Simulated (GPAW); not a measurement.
# A GW run on NiO2 (P-3m1) in GPAW, with inputs changed

Aim: change inputs of a GW run on NiO2 (P-3m1) and see what moves.

Program: GPAW 26.7.0. Level of theory: LDA and many-body steps on it, plane waves. Results are calculated unless marked as measured.

## Step 1: Starting point

It takes space group P-3m1 (No. 164, trigonal). Conventional cell: a = 2.799 Å, b = 2.799 Å, c = 4.618 Å, α = 90.00°, β = 90.00°, γ = 120.00°. Nearest to Ni lie 6 O at 1.88 Å. O has 3 Ni at 1.88 Å nearest. Farther neighbours and most contacts between anions are not listed.

Structure file:

```cif
data_structure
_symmetry_space_group_name_H-M 'P 1'
_symmetry_Int_Tables_number 1
_cell_length_a 2.7988
_cell_length_b 2.7988
_cell_length_c 4.6183
_cell_angle_alpha 90.000
_cell_angle_beta 90.000
_cell_angle_gamma 120.000
_cell_volume 31.33
loop_
_atom_site_label
_atom_site_type_symbol
_atom_site_fract_x
_atom_site_fract_y
_atom_site_fract_z
_atom_site_occupancy
Ni1 Ni 0.00000 0.00000 0.50000 1
O2 O 0.66667 0.33333 0.70604 1
O3 O 0.33333 0.66667 0.29396 1
```

The cell and positions are those that the Materials Project relaxed with its own functionals (PBE, PBE+U or r2SCAN), kept fixed.

## Step 2: Base

This step: GPAW 26.7.0; G0W0 on LDA, plane waves, PAW.

G0W0 replaces the xc potential by the self-energy, built once from these orbitals. Only a window of levels is corrected, while the sums run over the empty bands that the input names.

Input file run.py:

```python
import json
import numpy as np
from gpaw.mpi import world
from gpaw.response.g0w0 import G0W0

gw = G0W0('full.gpw',
    filename='gw',
    kpts=[0, 6, 12],
    bands=(12, 16),
    ecut=48,
    nbands=23,
    integrate_gamma='WS',
    ppa=True)
gw.calculate()
res = {mode: {k: v for k, v in r.items() if k != 'sigma_eskwn'}
       for mode, r in gw.all_results.items()}

if world.rank == 0:
    with open('result.json', 'w') as f:
        json.dump(res, f, default=lambda x: x.tolist())
```

Started as:

```
$ mpirun -n 4 gpaw python run.py
```

Numbers of over 12 decimals in the logs are rounded to 6 here.

What it wrote:

```text
Using integrator: PointIntegrator
FrequencyGridDescriptor(from 0.000+0.000j to 0.000+27.211j eV, 2 points)
Nonperiodic BCs:  [False False False]
Using integrator: PointIntegrator
FrequencyGridDescriptor(from 0.000+0.000j to 0.000+27.211j eV, 2 points)
Nonperiodic BCs:  [False False False]
  ___  _ _ _
 |   || | | |
 | | || | | |
 |__ ||_____|
 |___|

BZ k-points: Symmetries present (total): 12

  [... matrices ...]
144 k-points: 6 x 6 x 4 Monkhorst-Pack grid + [1/12,1/12,1/8]
24 k-points in the irreducible part of the Brillouin zone
       k-points in crystal coordinates                weights
   0:     0.00000000    0.00000000    0.00000000          1/144
   1:     0.00000000    0.00000000    0.25000000          2/144
   2:     0.00000000    0.00000000    0.50000000          1/144
   3:     0.16666667    0.00000000   -0.25000000          6/144
   4:     0.16666667    0.00000000    0.00000000          6/144
   5:     0.16666667    0.00000000    0.25000000          6/144
   6:     0.16666667    0.00000000    0.50000000          6/144
   7:     0.33333333   -0.16666667    0.00000000          6/144
   8:     0.33333333   -0.16666667    0.25000000         12/144
   9:     0.33333333   -0.16666667    0.50000000          6/144
          ...
  23:     0.50000000    0.50000000    0.50000000          3/144

Distributing spins, k-points and bands (1 x 3 x 4) over 4 processes
Number of blocks: 1

Quasi particle states:
k-points (IBZ indices): [0, 6, 12]
Band range: (12, 16)
  [... matrices ...]
Computational parameters:
Plane wave cut-off: 48 eV
Number of bands: 23
Coulomb cutoff: None
Broadening: 0.1 eV

fxc modes: GW
Kernel: RPA
Using Godby-Needs plasmon-pole approximation:
  Fitting energy: i*E0, E0 = 1.000 Hartree
Summing all q:

Calculating screened Coulomb potential
No Coulomb truncation
FrequencyGridDescriptor(from 0.000+0.000j to 0.000+27.211j eV, 2 points)
Removing empty qpoint cache files...

Calculating chi0 body with:
    Ground state adapter containing:
    Number of spins: 1
    Number of kpoints: 144
    Number of irreducible kpoints: 24
    Number of completely occupied states: 14
    Number of partially occupied states: 14
    Occupied states memory: 1.4765625 M / cpu

    Linear response parametrization:
    q_c: [1.3877787807814457e-17, 1.3877787807814457e-17, 0.0]
    Number of frequency points: 2
    Planewave cutoff: 48.0
    Number of bands: 23
    Number of planewaves: 23
    Broadening (eta): 1e-06
    comm.size: 4
    kncomm.size: 4
    blockcomm.size: 1

    Memory estimate of potentially large arrays:
        chi0_wGG: 0.016144 M / cpu
Integrating chi0 body.

Symmetries of q_c:
    Direct symmetries (Uq -> q): 12
    Indirect symmetries (TUq -> q): 0
In total 12 allowed symmetries.

  [... matrices ...]
24 groups of equivalent kpoints. 83.333333% reduction.

Integral kind: response function
Integrating chi0 head and wings.

Symmetries of q_c:
    Direct symmetries (Uq -> q): 12
    Indirect symmetries (TUq -> q): 0
In total 12 allowed symmetries.

  [... matrices ...]
24 groups of equivalent kpoints. 83.333333% reduction.

Integral kind: response function wings

Calculating chi0 body with:
    Ground state adapter containing:
    Number of spins: 1
    Number of kpoints: 144
    Number of irreducible kpoints: 24
    Number of completely occupied states: 14
    Number of partially occupied states: 14
[... the further q-points ...]

Results:
f:      Occupation numbers
eps:     KS-eigenvalues [eV]
vxc:     KS vxc [eV]
exx:     Exact exchange [eV]
sigma:   Self-energies [eV]
dsigma:  Self-energy derivatives
Z:       Renormalization factors
qp:      QP-energies [eV]

k-point 0 (0): (0.000, 0.000, 0.000)                GW
band       f     eps     vxc     exx   sigma  dsigma       Z      qp
                                                                   GW
  12   1.000   1.999 -21.195 -25.305   5.139  -0.423   0.703   2.722
  13   1.000   2.437 -32.900 -40.900   7.963  -0.483   0.674   2.413
  14   0.000   5.021 -31.353 -26.620  -2.276  -0.465   0.683   6.699
  15   0.000   5.022 -31.353 -26.618  -2.277  -0.465   0.683   6.700

k-point 1 (6): (0.167, 0.000, 0.500)                GW
band       f     eps     vxc     exx   sigma  dsigma       Z      qp
                                                                   GW
  12   1.000   2.021 -27.840 -33.561   6.268  -0.438   0.696   2.401
  13   1.000   2.835 -31.577 -38.357   7.009  -0.456   0.687   2.992
[...]
k-point 2 (12): (0.333, 0.000, 0.250)                GW
band       f     eps     vxc     exx   sigma  dsigma       Z      qp
                                                                   GW
[...]
13   1.000   2.370 -30.313 -37.029   7.009  -0.462   0.684   2.570
  14   0.000   3.832 -31.185 -26.918  -1.893  -0.427   0.701   5.496
  15   0.000   4.812 -31.001 -26.039  -2.414  -0.455   0.687   6.562
```

Elapsed: 19 s, on 4 MPI ranks of Intel Xeon Platinum 8375C at 2.90GHz (Ice Lake), shared host; peak memory 1.4 GiB.

Numbers from this step:

```
G0W0 gap on the points computed              : 2.504 eV
least direct G0W0 gap on the computed points : 2.927 eV
Z at the valence top                         : 0.6867
Z at the conduction bottom                   : 0.7008
starting gap on the mesh                     : 0.9972 eV
k of the valence top                         : 0.1667, 0, 0.5
k of the conduction bottom                   : 0.3333, 0, 0.25
```

The gap on the mesh goes from 1.00 eV to 2.50 eV, a correction of +1.51 eV.

## Step 3: Fit frequency of the plasmon pole

run.py, as its differences from that of step 2:

```diff
@@ -9,6 +9,7 @@
     bands=(12, 16),
-    ecut=48,
-    nbands=23,
+    ecut=64,
+    nbands=36,
     integrate_gamma='WS',
-    ppa=True)
+    ppa=True,
+    E0=5.0)
 gw.calculate()
```

Started as:

```
$ mpirun -n 4 gpaw python run.py
```

What it wrote:

```text
Using integrator: PointIntegrator
FrequencyGridDescriptor(from 0.000+0.000j to 0.000+5.000j eV, 2 points)
Nonperiodic BCs:  [False False False]
Using integrator: PointIntegrator
FrequencyGridDescriptor(from 0.000+0.000j to 0.000+5.000j eV, 2 points)
Nonperiodic BCs:  [False False False]
  ___  _ _ _
 |   || | | |
 | | || | | |
 |__ ||_____|
 |___|

BZ k-points: Symmetries present (total): 12

  [... matrices ...]
144 k-points: 6 x 6 x 4 Monkhorst-Pack grid + [1/12,1/12,1/8]
24 k-points in the irreducible part of the Brillouin zone
       k-points in crystal coordinates                weights
   0:     0.00000000    0.00000000    0.00000000          1/144
   1:     0.00000000    0.00000000    0.25000000          2/144
   2:     0.00000000    0.00000000    0.50000000          1/144
[...]
9:     0.33333333   -0.16666667    0.50000000          6/144
          ...
  23:     0.50000000    0.50000000    0.50000000          3/144

Distributing spins, k-points and bands (1 x 3 x 4) over 4 processes
Number of blocks: 1

Quasi particle states:
k-points (IBZ indices): [0, 6, 12]
Band range: (12, 16)
  [... matrices ...]
Computational parameters:
Plane wave cut-off: 64 eV
Number of bands: 36
Coulomb cutoff: None
Broadening: 0.1 eV

fxc modes: GW
Kernel: RPA
Using Godby-Needs plasmon-pole approximation:
  Fitting energy: i*E0, E0 = 0.184 Hartree
Summing all q:

Calculating screened Coulomb potential
No Coulomb truncation
FrequencyGridDescriptor(from 0.000+0.000j to 0.000+5.000j eV, 2 points)
Removing empty qpoint cache files...

Calculating chi0 body with:
    Ground state adapter containing:
    Number of spins: 1
    Number of kpoints: 144
    Number of irreducible kpoints: 24
    Number of completely occupied states: 14
[...]
comm.size: 4
    kncomm.size: 4
    blockcomm.size: 1

    Memory estimate of potentially large arrays:
        chi0_wGG: 0.041779 M / cpu
Integrating chi0 body.

Symmetries of q_c:
    Direct symmetries (Uq -> q): 12
    Indirect symmetries (TUq -> q): 0
In total 12 allowed symmetries.

  [... matrices ...]
24 groups of equivalent kpoints. 83.333333% reduction.

Integral kind: response function
Integrating chi0 head and wings.

Symmetries of q_c:
    Direct symmetries (Uq -> q): 12
    Indirect symmetries (TUq -> q): 0
In total 12 allowed symmetries.

  [... matrices ...]
24 groups of equivalent kpoints. 83.333333% reduction.

Integral kind: response function wings

Calculating chi0 body with:
    Ground state adapter containing:
    Number of spins: 1
    Number of kpoints: 144
    Number of irreducible kpoints: 24
    Number of completely occupied states: 14
    Number of partially occupied states: 14
[... the further q-points ...]

Results:
f:      Occupation numbers
eps:     KS-eigenvalues [eV]
vxc:     KS vxc [eV]
exx:     Exact exchange [eV]
sigma:   Self-energies [eV]
dsigma:  Self-energy derivatives
Z:       Renormalization factors
qp:      QP-energies [eV]

k-point 0 (0): (0.000, 0.000, 0.000)                GW
band       f     eps     vxc     exx   sigma  dsigma       Z      qp
                                                                   GW
  12   1.000   1.999 -21.195 -25.305   5.068  -0.637   0.611   2.584
  13   1.000   2.437 -32.900 -40.900   8.210  -0.718   0.582   2.560
  14   0.000   5.021 -31.353 -26.620  -2.653  -0.616   0.619   6.309
[...]
k-point 1 (6): (0.167, 0.000, 0.500)                GW
band       f     eps     vxc     exx   sigma  dsigma       Z      qp
                                                                   GW
[...]
k-point 2 (12): (0.333, 0.000, 0.250)                GW
band       f     eps     vxc     exx   sigma  dsigma       Z      qp
                                                                   GW
[...]
14   0.000   3.832 -31.185 -26.918  -2.117  -0.616   0.619   5.163
  15   0.000   4.812 -31.001 -26.039  -2.783  -0.652   0.605   6.131
```

It took 27 s on 4 MPI ranks; peak memory 1.4 GiB.

This step gave:

```yaml
g0w0_gap_on_the_points_computed: 2.122 eV
least_direct_g0w0_gap_on_the_computed_points: 2.506 eV
z_at_the_valence_top: 0.6022
z_at_the_conduction_bottom: 0.6189
starting_gap_on_the_mesh: 0.9972 eV
k_of_the_valence_top: 0.1667, 0, 0.5
k_of_the_conduction_bottom: 0.3333, 0, 0.25
```

Against G0W0 in GPAW (6×6×4 mesh, 23 bands, screening to 48 eV, Godby-Needs plasmon pole), the gap moves by −0.382 eV.

## Step 4: Unknown treatment of q = 0

run.py, as its differences from that of step 3:

```diff
@@ -11,5 +11,4 @@
     nbands=36,
-    integrate_gamma='WS',
-    ppa=True,
-    E0=5.0)
+    integrate_gamma='analytic',
+    ppa=True)
 gw.calculate()
```

Started as:

```
$ mpirun -n 4 gpaw python run.py
```

What it wrote:

```text

--- the script ended with ---
KeyError: 'analytic'
```

The job ended after 12 s (4 MPI ranks; peak memory 0.5 GiB).

The run stopped with an error after 12 s.

The fault put into this input: unknown treatment of q = 0.

## Step 5: Side by side

Times are wall times on 4 MPI ranks of Intel Xeon Platinum 8375C at 2.90GHz (Ice Lake), shared host, good to a factor of about two.

| run | mesh | bands | screening cutoff (eV) | DFT gap (eV) | gap on the mesh (eV) | direct (eV) | time |
| --- | --- | --- | --- | --- | --- | --- | --- |
| base | 6×6×4 | 23 | 48 | 0.997 | 2.504 | 2.927 | 19 s |
| fit frequency of the plasmon pole | 6×6×4 | 36 | 64 | 0.997 | 2.122 | 2.506 | 27 s |

## Step 6: What came out

```json
{
  "base": "2.504 eV",
  "fit frequency of the plasmon pole": "2.122 eV",
  "known limits": "not at the basis limit; no spin polarisation; d states lean on the start; coarse k mesh"
}
```

In words: Fit frequency of the plasmon pole: −0.382 eV against base (keys changed: ecut_chi, nbands and E0; the shift is their joint effect). Bands and cutoff are finite, so the gap is not at the basis limit. The miss can reach some tenths of an eV and take either sign; the mesh is an error of its own. These stock PAW sets were not made for GW. In the G0W0 runs levels were corrected at 3 k points alone, so a gap called «on the mesh» is the least over those, and an edge elsewhere would be missed. The 6×6×4 mesh is coarse for this cell, which bears on the long-range parts of exchange and screening. The runs have no spin polarisation. For a closed low-spin shell that is the natural state; where a d or f shell is open it is a constraint, and the gap is then not the crystal's own. With d states at the gap, one-shot GW leans hard on its start.

[Paths, hosts, dates, memory and timing lines, banners, echoed tables and standing remarks are left out of the program output.]

[Logs are printed without paths, hosts, clocks, repeated set-up lines and the standing remarks that a program may print on its own settings, such as how far it seeks lower states.]

[Runs of the session that timed out or met a known fault of the program may be left out.]

[Hosts, paths, dates, database ids (printed as entryN), source tags and the programs' standing remarks are cut or masked in the printed files.]
